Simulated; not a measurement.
# Where the muon stops in BiClO

Aim: the sites at which an implanted muon comes to rest in BiClO, and what a muon-spin experiment would see there. The muon is a hydrogen atom in the runs.

Calculated with an electronic-structure code; DFT, PBE, plane-wave PAW, PAW set soft_1, spin-polarised where the cell is neutral, scalar-relativistic.

## Step 1: The structure

The cell holds 25 atoms: 8 Bi, 8 Cl, 8 O and 1 H. Cell: a = 7.771 Å, b = 7.771 Å, c = 9.176 Å, α = 115.1°, β = 115.1°, γ = 90.0°. It derives from BiClO. Nearest the centre at fractional (-0.003, -0.005, 0.003): H25 at 0.00 Å, Cl9 at 2.17 Å, Cl16 at 2.21 Å, Cl11 at 2.26 Å, Cl15 at 2.26 Å, Bi1 at 3.07 Å, Bi8 at 3.09 Å, Bi2 at 3.11 Å. The cell carries charge +1.

## Step 2: Start at (-0.003, -0.005, 0.003), cell charge +1

The muon is put into a void, 2.17 Å from the nearest atom. The cell has one electron fewer, as for a bare positive muon.

input.yaml reads:

```yaml
crystal:
  lattice:
    - [0.0, -7.77102, 0.0]
    - [-7.77102, 0.0, 0.0]
    - [3.88551, 3.88551, -7.3489]
  atoms:
    - { symbol: Bi, position: [0.91452, 0.16452, 0.32904] }
    - { symbol: Bi, position: [0.41452, 0.16452, 0.32904] }
    - { symbol: Bi, position: [0.91452, 0.66452, 0.32904] }
    - { symbol: Bi, position: [0.41452, 0.66452, 0.32904] }
    - { symbol: Bi, position: [0.33548, 0.08548, 0.67096] }
    - { symbol: Bi, position: [0.83548, 0.08548, 0.67096] }
    - { symbol: Bi, position: [0.33548, 0.58548, 0.67096] }
    - { symbol: Bi, position: [0.83548, 0.58548, 0.67096] }
    - { symbol: Cl, position: [0.0736, 0.8236, 0.1472] }
    - { symbol: Cl, position: [0.5736, 0.8236, 0.1472] }
    - { symbol: Cl, position: [0.0736, 0.3236, 0.1472] }
    - { symbol: Cl, position: [0.5736, 0.3236, 0.1472] }
    - { symbol: Cl, position: [0.1764, 0.4264, 0.8528] }
    - { symbol: Cl, position: [0.6764, 0.4264, 0.8528] }
    - { symbol: Cl, position: [0.1764, 0.9264, 0.8528] }
    - { symbol: Cl, position: [0.6764, 0.9264, 0.8528] }
    - { symbol: O, position: [0.0, 0.0, 0.5] }
    - { symbol: O, position: [0.5, 0.0, 0.5] }
    - { symbol: O, position: [0.0, 0.5, 0.5] }
    - { symbol: O, position: [0.5, 0.5, 0.5] }
    - { symbol: O, position: [0.25, 0.25, 0.5] }
    - { symbol: O, position: [0.75, 0.25, 0.5] }
    - { symbol: O, position: [0.25, 0.75, 0.5] }
    - { symbol: O, position: [0.75, 0.75, 0.5] }
    - { symbol: H, position: [-0.0025, -0.00507, 0.00272] }
total_charge: 1
kpoints:
  mp_grid: { grid: [2, 2, 2] }
scf:
  lower_state_search: "off"
  occupations: { method: fermi_dirac, width: 0.02 }
hamiltonian:
  xc: pbe
  pseudopotentials: { kind: paw, paw: { folder: soft_1 } }
output:
  forces: true
# [... lines on directions and stored grids left out ...]
relax:
  f_tol: 0.03
  max_steps: 35
```

Run with:

```console
$ dft run input.yaml --threads 4 --pin off --max-ram 8192MiB --backend cpu --events-out ev --progress --plain --runs-dir out
```

Numbers of over 12 decimals in the logs are rounded to 6 here.

What it wrote:

```text
Engine: dft, aarch64-unknown-linux-gnu
Pseudopotentials: kind: paw
Pseudopotential: Bi, paw, valence charge 15, recommended cutoff 420 eV (normal), soft_1/Bi.paw
Pseudopotential: Cl, paw, valence charge 7, recommended cutoff 420 eV (normal), soft_1/Cl.paw
Pseudopotential: O, paw, valence charge 6, recommended cutoff 420 eV (normal), soft_1/O.paw
Pseudopotential: H, paw, valence charge 1, recommended cutoff 420 eV (normal), soft_1/H.paw
Functional definition: PBE
  parameter kappa = 0.804
  parameter beta = 0.066725
  exchange = pbe_x(kappa = kappa, mu = beta*pi^2/3)
  correlation = pbe_c(beta = beta)
Crystal: 25 atoms, lattice volume = 443.791 Å³
Basis set: ecut = 420 eV, 8629 PW (Γ), exchange–correlation on 108×108×128 points (8 copies of the dense FFT grid, shifted against one another)
Bands: 137, of which v1, the nominal top of the filled ones, is band 112 counted from 1 (111 counted from 0)
Symmetry: 1 space group operations
Space group: P1 (ITA 1), of the structure as read, at distance tolerance 7.6e-5 Å
k-points: 8
Non-local potential: Bi, projectors of the file, l = 0: 2, l = 1: 2, l = 2: 2, l = 3: 1
Non-local potential: Cl, projectors of the file, l = 0: 2, l = 1: 2, l = 2: 1
Non-local potential: O, projectors of the file, l = 0: 2, l = 1: 2, l = 2: 1
Non-local potential: H, projectors of the file, l = 0: 2, l = 1: 1
PAW form: soft (Blöchl's): semilocal exchange-correlation on the pseudo side does not see the compensation charge
PAW one-centre angular grid: Bi, 590 points (default); XC on 64 Gauss nodes
PAW one-centre angular grid: Cl, 110 points (default); XC on 64 Gauss nodes
PAW one-centre angular grid: O, 110 points (default); XC on 64 Gauss nodes
PAW one-centre angular grid: H, 110 points (default); XC on 64 Gauss nodes
Initial density: superposition of atomic densities (chi_scale 0.1, normalization cell), built separately for each of the 2 bonded fragments (scf.initial_density.interfragment_charge_transfer: auto; true builds it for the cell as a whole; a typed value also counts as a typed key of the start: scf.initial_density.chi_scale says what that changes, if anything)
Initial wavefunctions: pseudopotential atomic-orbital guess
Functional: x = pbe(κ = 0.804, μ = 0.219515), c = pbe(β = 0.066725)
SCF iter   1: F=—  HF=-112405.579704 eV  |F-HF|=—  |Δ(HF+E_count)|=         —  Δρ=5.08e-2  dr2=1.56e1  ethr=3.10e-3  ⟨swp⟩=6.0  Hψ=4638  notcnv=0
preconditioner: auto → Resta (q_TF=auto, 2.434 Å⁻¹)  ε∞=3.4  [insulator: Δε(μ)=2.429 eV  Ē_g=17.090 eV  σ=0.020 eV  W_gap=1.00  n_scr=104 (ndim 8)  ℏωp=26.4 eV  f_vac=0.003  D(μ)=0.00/eV (n_scr^D=0)  ε∞_Penn≈3.4]
SCF iter   2: F=—  HF=-112402.801197 eV  |F-HF|=—  |Δ(HF+E_count)|=    2.78e0  Δρ=2.44e-2  dr2=3.79e0  ethr=3.10e-3  ⟨swp⟩=2.2  Hψ=2082  notcnv=0  defer=138
[...]
SCF converged after 6 iterations
Free energy (F): -112403.829812 eV
Harris-Foulkes:  -112403.829812 eV  (|F-HF|=1.46e-11)
Internal energy: -112403.829812 eV  (E = F + TS)
E sigma→0 (E₀):  -112403.829812 eV
Fermi energy:    9.369729 eV
[...]
--- Forces (eV/Å), atoms counted from 1 ---
  atom   1  Bi     0.01211642    -0.01382187     0.00986411
  atom   2  Bi     0.00615398     0.00890976     0.00493637
  atom   3  Bi    -0.00783782    -0.00435107     0.00716183
  atom   4  Bi    -0.00967325     0.00705505     0.00432748
  atom   5  Bi     0.00476456    -0.00575027    -0.00584398
  atom   6  Bi     0.00480774     0.00052020    -0.00444382
  atom   7  Bi    -0.00133164    -0.00837070    -0.00486374
  atom   8  Bi    -0.00965369     0.00898752    -0.01109926
[...]
atom  22  O     -0.00324447    -0.00490183    -0.00001462
  atom  23  O      0.00128678     0.00201918    -0.00017401
  atom  24  O      0.00021607    -0.00327680    -0.00683468
  atom  25  H      0.00576559     0.01718556     0.00575604
  max |Σ_I F_I| component: 1.55e-7 eV/Å
--- Band table (eV; the first three rows and the last of 8) ---
  k-point 0: bands = [... 108 lower, 7.8752, 7.8872, 7.9095, 7.9403, 11.2141, 11.7694, 11.9310, 12.0231, ... 21 higher]
  k-point 1: bands = [... 108 lower, 7.9118, 7.9135, 7.9293, 7.9414, 10.7725, 11.1250, 12.3821, 12.4031, ... 21 higher]
  k-point 2: bands = [... 108 lower, 7.5538, 7.6043, 7.7962, 7.8608, 11.8341, 12.1905, 12.2748, 12.3656, ... 21 higher]
  k-point 7: bands = [... 108 lower, 7.6517, 7.6539, 7.6677, 7.7358, 11.3801, 11.5626, 11.9028, 12.1554, ... 21 higher]
--- Relaxed structure (11 steps of the walk, 11 accepted, 0 SCFs on fresh bases) ---
  F+E_penalty+E_count = -112403.82981183 eV   max|allowed force component| = 1.719e-2 eV/Å
  atoms:
    - { symbol: Bi, position: [0.915100, 0.174886, 0.330740] }
    - { symbol: Bi, position: [0.419879, 0.170943, 0.326695] }
    - { symbol: Bi, position: [0.915165, 0.666184, 0.326725] }
    - { symbol: Bi, position: [0.423699, 0.665725, 0.330168] }
    - { symbol: Bi, position: [0.335843, 0.093463, 0.669931] }
    - { symbol: Bi, position: [0.844192, 0.093144, 0.673551] }
    - { symbol: Bi, position: [0.339691, 0.588698, 0.673639] }
    - { symbol: Bi, position: [0.844199, 0.584584, 0.669540] }
    - { symbol: Cl, position: [0.056937, 0.828147, 0.124507] }
    - { symbol: Cl, position: [0.578235, 0.828399, 0.146269] }
    - { symbol: Cl, position: [0.077679, 0.327345157019, 0.146316] }
    - { symbol: Cl, position: [0.578198, 0.327070, 0.146168] }
    - { symbol: Cl, position: [0.181167, 0.432307, 0.853994] }
    - { symbol: Cl, position: [0.682239, 0.432230, 0.854033] }
    - { symbol: Cl, position: [0.181150, 0.931243, 0.853720] }
    - { symbol: Cl, position: [0.703964, 0.932040, 0.875496] }
    - { symbol: O, position: [0.00484984, 0.00555653, 0.499597] }
    - { symbol: O, position: [0.503492, 0.00345926, 0.500034] }
    - { symbol: O, position: [0.00480856, 0.504824, 0.500080] }
    - { symbol: O, position: [0.506125, 0.505276, 0.500557] }
    - { symbol: O, position: [0.253432, 0.254336, 0.499818] }
    - { symbol: O, position: [0.754652, 0.254648, 0.500129] }
    - { symbol: O, position: [0.255871, 0.755825, 0.500001] }
    - { symbol: O, position: [0.754546, 0.753636, 0.500338] }
    - { symbol: H, position: [-0.117613, -0.119037, 0.00067413] }
```

It took 64 s on 4 threads of Arm Neoverse V2, shared host; peak memory 1.6 GiB; 4 min of CPU time.

The steps of the relaxation:

| step | energy less that of the first step (eV) | largest force component (eV/Å) |
| --- | --- | --- |
| 1 | 0.0000 | 0.9130 |
| 2 | -0.4689 | 0.3829 |
| 3 | -0.5383 | 0.4346 |
| 4 | -0.6066 | 0.7347 |
| 5 | -0.8525 | 1.1435 |
| 6 | -1.1171 | 1.0566 |
| 7 | -1.3353 | 0.3664 |
| 8 | -1.4470 | 0.3142 |
| 9 | -1.5180 | 0.2053 |
| 10 | -1.5521 | 0.0171 |
| 11 | -1.5521 | 0.0172 |

The atoms that moved most (Å):

| atom | dx | dy | dz | length |
| --- | --- | --- | --- | --- |
| H25 | 0.878 | 0.887 | 0.015 | 1.248 |
| Cl16 | 0.044 | -0.126 | -0.167 | 0.214 |
| Cl9 | -0.124 | 0.041 | 0.167 | 0.212 |
| Bi2 | -0.059 | -0.051 | 0.017 | 0.080 |
| Bi6 | -0.049 | -0.058 | -0.019 | 0.078 |
| Bi1 | -0.074 | 0.002 | -0.012 | 0.075 |
| Bi8 | 0.001 | -0.073 | 0.010 | 0.074 |
| Bi4 | -0.005 | -0.067 | -0.008 | 0.068 |

The relaxed structure:

```cif
data_structure
_symmetry_space_group_name_H-M 'P 1'
_symmetry_Int_Tables_number 1
_cell_length_a 7.7710
_cell_length_b 7.7710
_cell_length_c 9.1761
_cell_angle_alpha 115.052
_cell_angle_beta 115.052
_cell_angle_gamma 90.000
_cell_volume 443.79
loop_
_atom_site_label
_atom_site_type_symbol
_atom_site_fract_x
_atom_site_fract_y
_atom_site_fract_z
_atom_site_occupancy
Bi1 Bi 0.91510 0.17489 0.33074 1
Bi2 Bi 0.41988 0.17094 0.32670 1
Bi3 Bi 0.91516 0.66618 0.32673 1
Bi4 Bi 0.42370 0.66572 0.33017 1
Bi5 Bi 0.33584 0.09346 0.66993 1
Bi6 Bi 0.84419 0.09314 0.67355 1
Bi7 Bi 0.33969 0.58870 0.67364 1
Bi8 Bi 0.84420 0.58458 0.66954 1
Cl9 Cl 0.05694 0.82815 0.12451 1
Cl10 Cl 0.57824 0.82840 0.14627 1
Cl11 Cl 0.07768 0.32735 0.14632 1
Cl12 Cl 0.57820 0.32707 0.14617 1
Cl13 Cl 0.18117 0.43231 0.85399 1
Cl14 Cl 0.68224 0.43223 0.85403 1
Cl15 Cl 0.18115 0.93124 0.85372 1
Cl16 Cl 0.70396 0.93204 0.87550 1
O17 O 0.00485 0.00556 0.49960 1
O18 O 0.50349 0.00346 0.50003 1
O19 O 0.00481 0.50482 0.50008 1
O20 O 0.50613 0.50528 0.50056 1
O21 O 0.25343 0.25434 0.49982 1
O22 O 0.75465 0.25465 0.50013 1
O23 O 0.25587 0.75583 0.50000 1
O24 O 0.75455 0.75364 0.50034 1
H25 H 0.88239 0.88096 0.00067 1
```

Nearest to the muon at the end: Cl 1.55 Å, Cl 1.56 Å, Bi 2.82 Å, Bi 2.82 Å, Cl 3.23 Å, Cl 3.24 Å. The second moment of the nuclear dipoles gives a zero-field width Δ of 0.184 μs⁻¹.

## Step 3: Start at (-0.003, -0.005, 0.003), neutral cell

The muon is put into a void, 2.17 Å from the nearest atom. The cell keeps the electron, as for muonium.

Edit input.yaml of step 2 so:

```diff
@@ -30,4 +30,5 @@
     - { symbol: O, position: [0.75, 0.75, 0.5] }
-    - { symbol: H, position: [-0.0025, -0.00507, 0.00272] }
-total_charge: 1
+    - { symbol: H, position: [-0.0025, -0.00507, 0.00272], spin: 0.8 }
+magnetization:
+  spin_polarized: true
 kpoints:
```

What it wrote:

```text
[...]
Crystal: 25 atoms, lattice volume = 443.791 Å³
Basis set: ecut = 420 eV, 8629 PW (Γ), exchange–correlation on 108×108×128 points (8 copies of the dense FFT grid, shifted against one another)
Bands: 138, of which v1, the nominal top of the filled ones, is band 113 counted from 1 (112 counted from 0)
Symmetry: 1 space group operations
[...]
k-points: 8
[...]
Starting moments: Σ|m| = 0.8 μB on 1 of 25 sites
[...]
SCF iter   1: F=—  HF=-112393.998714 eV  |F-HF|=—  |Δ(HF+E_count)|=         —  Δρ=1.97e-2 (↑1.97e-2 ↓1.87e-2)  dr2=1.09e1  dr2_m=2.38e-2  M=1.000 μB ∫|m|=1.014 μB  β_m=1.00  ethr=3.10e-3  ⟨swp⟩=6.3  Hψ=8862  notcnv=0  defer=35
[...]
spin=Collinear: Resta preconditioning applied to the charge; magnetization (m = ρ↑ − ρ↓) channel mixes plain (no charge-response kernel on spin).
[...]
- { symbol: Bi, position: [0.822811, 0.582601, 0.669701] }
    - { symbol: Cl, position: [0.062745, 0.822520, 0.143924] }
    - { symbol: Cl, position: [0.560719, 0.822988, 0.143958] }
    - { symbol: Cl, position: [0.062819, 0.320855, 0.143926] }
    - { symbol: Cl, position: [0.560644, 0.320415, 0.143959] }
    - { symbol: Cl, position: [0.167277, 0.426980, 0.854449] }
    - { symbol: Cl, position: [0.665431, 0.425320, 0.851150] }
    - { symbol: Cl, position: [0.158821, 0.918582, 0.837655] }
    - { symbol: Cl, position: [0.667164, 0.926987, 0.854437] }
    - { symbol: O, position: [-0.010836, -0.00221274, 0.498408] }
    - { symbol: O, position: [0.490167, -0.00588547, 0.500432] }
    - { symbol: O, position: [-0.010842, 0.500132, 0.498397] }
    - { symbol: O, position: [0.490179, 0.505874, 0.500455] }
    - { symbol: O, position: [0.234366, 0.249944, 0.500356] }
    - { symbol: O, position: [0.746212, 0.250037, 0.500544] }
    - { symbol: O, position: [0.237951, 0.748956, 0.498398] }
    - { symbol: O, position: [0.740317, 0.748957, 0.498403] }
    - { symbol: H, position: [0.262528, 0.024310, 0.049789] }
[key lines of the parts left out:]
SCF converged after 8 iterations
Magnetization: 0.7500 μB (112.8750 up, 112.1250 down)
Free energy (F): -112392.516302 eV
Fermi energy:    10.531313 eV
```

Wall time 5.3 min (4 threads); peak memory 1.8 GiB; 21 min of CPU time.

Relaxation path:

| step | energy less that of the first step (eV) | largest force component (eV/Å) |
| --- | --- | --- |
| 1 | 0.0000 | 0.3502 |
| 2 | -0.0573 | 0.4091 |
| 3 | -0.0949 | 0.0873 |
| 4 | -0.0970 | 0.0641 |
| 5 | -0.1069 | 0.1013 |
| 6 | -0.1143 | 0.2077 |
| 7 | -0.1287 | 0.2567 |
| 8 | -0.1585 | 0.2173 |
| 9 | -0.1824 | 0.1330 |
| 10 | -0.1943 | 0.0439 |
| 11 | -0.2029 | 0.0738 |
| 12 | -0.2087 | 0.1564 |
| 13 | -0.2154 | 0.0715 |
| 14 | -0.2273 | 0.0679 |
| 15 | -0.2451 | 0.0827 |
| 16 | -0.2667 | 0.1125 |
| 17 | -0.2921 | 0.0860 |
| 18 | -0.3021 | 0.1385 |
| 19 | -0.3102 | 0.0802 |
| 20 | -0.3122 | 0.0338 |
| 21 | -0.3126 | 0.0045 |

The atoms that moved most (Å):

| atom | dx | dy | dz | length |
| --- | --- | --- | --- | --- |
| H25 | -0.045 | -1.877 | -0.346 | 1.909 |
| Cl15 | 0.002 | 0.078 | 0.111 | 0.136 |
| O21 | 0.002 | 0.123 | -0.003 | 0.123 |
| Bi8 | 0.017 | 0.094 | 0.009 | 0.096 |
| Bi6 | -0.014 | 0.094 | 0.009 | 0.095 |
| Cl12 | 0.012 | 0.088 | 0.024 | 0.092 |
| O18 | 0.047 | 0.078 | -0.003 | 0.091 |
| Cl10 | -0.008 | 0.088 | 0.024 | 0.091 |

Final coordinates:

```cif
data_structure
_symmetry_space_group_name_H-M 'P 1'
_symmetry_Int_Tables_number 1
_cell_length_a 7.7710
_cell_length_b 7.7710
_cell_length_c 9.1761
_cell_angle_alpha 115.052
_cell_angle_beta 115.052
_cell_angle_gamma 90.000
_cell_volume 443.79
loop_
_atom_site_label
_atom_site_type_symbol
_atom_site_fract_x
_atom_site_fract_y
_atom_site_fract_z
_atom_site_occupancy
Bi1 Bi 0.90164 0.16147 0.32342 1
Bi2 Bi 0.40611 0.16592 0.33233 1
Bi3 Bi 0.90303 0.66278 0.32598 1
Bi4 Bi 0.40159 0.66147 0.32343 1
Bi5 Bi 0.32693 0.08672 0.66976 1
Bi6 Bi 0.82281 0.08664 0.66970 1
Bi7 Bi 0.32691 0.58258 0.66975 1
Bi8 Bi 0.82281 0.58260 0.66970 1
Cl9 Cl 0.06275 0.82252 0.14392 1
Cl10 Cl 0.56072 0.82299 0.14396 1
Cl11 Cl 0.06282 0.32085 0.14393 1
Cl12 Cl 0.56064 0.32042 0.14396 1
Cl13 Cl 0.16728 0.42698 0.85445 1
Cl14 Cl 0.66543 0.42532 0.85115 1
Cl15 Cl 0.15882 0.91858 0.83766 1
Cl16 Cl 0.66716 0.92699 0.85444 1
O17 O 0.98916 0.99779 0.49841 1
O18 O 0.49017 0.99411 0.50043 1
O19 O 0.98916 0.50013 0.49840 1
O20 O 0.49018 0.50587 0.50045 1
O21 O 0.23437 0.24994 0.50036 1
O22 O 0.74621 0.25004 0.50054 1
O23 O 0.23795 0.74896 0.49840 1
O24 O 0.74032 0.74896 0.49840 1
H25 H 0.26253 0.02431 0.04979 1
```

Nearest to the muon at the end: Cl 1.56 Å, Bi 2.08 Å, Cl 2.81 Å, Cl 2.81 Å, Cl 2.83 Å, Cl 2.83 Å. The cell's moment is 0.75 μB: the electron is only partly bound, so no coupling is read.

## Step 4: Start at (-0.040, 0.705, -0.053), cell charge +1

The muon is put 1.48 Å from its nearest atom, a rough guess at a bonding site. The cell has one electron fewer, as for a bare positive muon.

Edit input.yaml of step 3 so:

```diff
@@ -30,5 +30,4 @@
     - { symbol: O, position: [0.75, 0.75, 0.5] }
-    - { symbol: H, position: [-0.0025, -0.00507, 0.00272], spin: 0.8 }
-magnetization:
-  spin_polarized: true
+    - { symbol: H, position: [-0.03992, 0.70542, -0.05251] }
+total_charge: 1
 kpoints:
@@ -43,3 +42,2 @@
   forces: true
-# [... lines on directions and stored grids left out ...]
 relax:
```

What it wrote:

```text
[...]
Crystal: 25 atoms, lattice volume = 443.791 Å³
Basis set: ecut = 420 eV, 8629 PW (Γ), exchange–correlation on 108×108×128 points (8 copies of the dense FFT grid, shifted against one another)
Bands: 137, of which v1, the nominal top of the filled ones, is band 112 counted from 1 (111 counted from 0)
Symmetry: 1 space group operations
[...]
k-points: 8
[...]
SCF iter   1: F=—  HF=-112405.965167 eV  |F-HF|=—  |Δ(HF+E_count)|=         —  Δρ=5.04e-2  dr2=1.44e1  ethr=3.10e-3  ⟨swp⟩=6.0  Hψ=4228  notcnv=0  defer=7
[...]
SCF iter   6: F=-112402.864492 eV  HF=-112402.864489 eV  |F-HF|=2.76e-6  |Δ(HF+E_count)|=   4.81e-5  Δρ=4.19e-5  dr2=8.93e-6  ethr=1.00e-8  ⟨swp⟩=3.0  Hψ=4407  notcnv=0
SCF 1 converged in 6 iterations: F = -112402.864492 eV  dr2 = 8.93e-6
[...]
- { symbol: Bi, position: [0.338444, 0.592803, 0.671424] }
    - { symbol: Bi, position: [0.842893, 0.592710, 0.667324] }
    - { symbol: Cl, position: [0.055009, 0.804801, 0.122566] }
    - { symbol: Cl, position: [0.576755, 0.825957, 0.144138] }
    - { symbol: Cl, position: [0.076157, 0.326575, 0.144146] }
    - { symbol: Cl, position: [0.577051, 0.326875, 0.143830] }
    - { symbol: Cl, position: [0.179968, 0.430426, 0.851620] }
    - { symbol: Cl, position: [0.701887, 0.451679, 0.873191] }
    - { symbol: Cl, position: [0.179705, 0.929529, 0.851934] }
    - { symbol: Cl, position: [0.680611, 0.929798, 0.851631] }
    - { symbol: O, position: [0.00351134, 0.00185055, 0.497482] }
    - { symbol: O, position: [0.502206, 0.00436954, 0.497880] }
    - { symbol: O, position: [0.00346379, 0.503115, 0.497894] }
    - { symbol: O, position: [0.504744, 0.503072, 0.498300] }
    - { symbol: O, position: [0.254548, 0.252026, 0.497877] }
    - { symbol: O, position: [0.753251, 0.254562, 0.498293] }
    - { symbol: O, position: [0.252034, 0.753333, 0.497489] }
    - { symbol: O, position: [0.753303, 0.753282, 0.497893] }
    - { symbol: H, position: [-0.121289, 0.628465, -0.00193623] }
[key lines of the parts left out:]
SCF converged after 6 iterations
Free energy (F): -112403.830114 eV
Fermi energy:    9.369699 eV
```

Run time: 60 s. Hardware: 4 threads; peak memory 1.6 GiB; 3.8 min of CPU time.

Step by step:

| step | energy less that of the first step (eV) | largest force component (eV/Å) |
| --- | --- | --- |
| 1 | 0.0000 | 2.4415 |
| 2 | -0.1674 | 1.9140 |
| 3 | -0.4595 | 1.3357 |
| 4 | -0.5303 | 0.7015 |
| 5 | -0.6165 | 0.9177 |
| 6 | -0.7424 | 0.6711 |
| 7 | -0.8945 | 0.3181 |
| 8 | -0.9506 | 0.1673 |
| 9 | -0.9506 | 0.1784 |
| 10 | -0.9506 | 0.1674 |
| 11 | -0.9506 | 0.1785 |
| 12 | -0.9646 | 0.0357 |
| 13 | -0.9656 | 0.0045 |

Relaxation steps 9, 11 were tried and not accepted.

The atoms that moved most (Å):

| atom | dx | dy | dz | length |
| --- | --- | --- | --- | --- |
| H25 | 0.795 | 0.829 | -0.372 | 1.207 |
| Cl14 | -0.117 | -0.119 | -0.150 | 0.224 |
| Cl9 | 0.050 | 0.049 | 0.181 | 0.194 |
| Bi8 | -0.070 | -0.072 | 0.027 | 0.104 |
| Bi2 | -0.063 | -0.064 | 0.008 | 0.090 |
| Cl12 | -0.039 | -0.040 | 0.025 | 0.061 |
| Bi6 | -0.020 | -0.057 | -0.003 | 0.060 |
| Bi4 | -0.011 | -0.048 | 0.034 | 0.060 |

Final coordinates:

```cif
data_structure
_symmetry_space_group_name_H-M 'P 1'
_symmetry_Int_Tables_number 1
_cell_length_a 7.7710
_cell_length_b 7.7710
_cell_length_c 9.1761
_cell_angle_alpha 115.052
_cell_angle_beta 115.052
_cell_angle_gamma 90.000
_cell_volume 443.79
loop_
_atom_site_label
_atom_site_type_symbol
_atom_site_fract_x
_atom_site_fract_y
_atom_site_fract_z
_atom_site_occupancy
Bi1 Bi 0.91378 0.16819 0.32440 1
Bi2 Bi 0.42222 0.17205 0.32792 1
Bi3 Bi 0.91387 0.66369 0.32850 1
Bi4 Bi 0.41838 0.66360 0.32440 1
Bi5 Bi 0.33458 0.08440 0.66787 1
Bi6 Bi 0.84299 0.08826 0.67142 1
Bi7 Bi 0.33844 0.59280 0.67142 1
Bi8 Bi 0.84289 0.59271 0.66732 1
Cl9 Cl 0.05501 0.80480 0.12257 1
Cl10 Cl 0.57675 0.82596 0.14414 1
Cl11 Cl 0.07616 0.32657 0.14415 1
Cl12 Cl 0.57705 0.32687 0.14383 1
Cl13 Cl 0.17997 0.43043 0.85162 1
Cl14 Cl 0.70189 0.45168 0.87319 1
Cl15 Cl 0.17970 0.92953 0.85193 1
Cl16 Cl 0.68061 0.92980 0.85163 1
O17 O 0.00351 0.00185 0.49748 1
O18 O 0.50221 0.00437 0.49788 1
O19 O 0.00346 0.50312 0.49789 1
O20 O 0.50474 0.50307 0.49830 1
O21 O 0.25455 0.25203 0.49788 1
O22 O 0.75325 0.25456 0.49829 1
O23 O 0.25203 0.75333 0.49749 1
O24 O 0.75330 0.75328 0.49789 1
H25 H 0.87871 0.62846 0.99806 1
```

Nearest to the muon at the end: Cl 1.55 Å, Cl 1.56 Å, Bi 2.82 Å, Bi 2.82 Å, Cl 3.25 Å, Cl 3.25 Å. The second moment of the nuclear dipoles gives a zero-field width Δ of 0.184 μs⁻¹.

[end of part 1 of 2]

[Logs are printed without paths, hosts, clocks, repeated set-up lines and the standing remarks that a program may print on its own settings, such as how far it seeks lower states.]

[Hosts, paths, dates, database ids (printed as entryN), source tags and the programs' standing remarks are cut or masked in the printed files.]
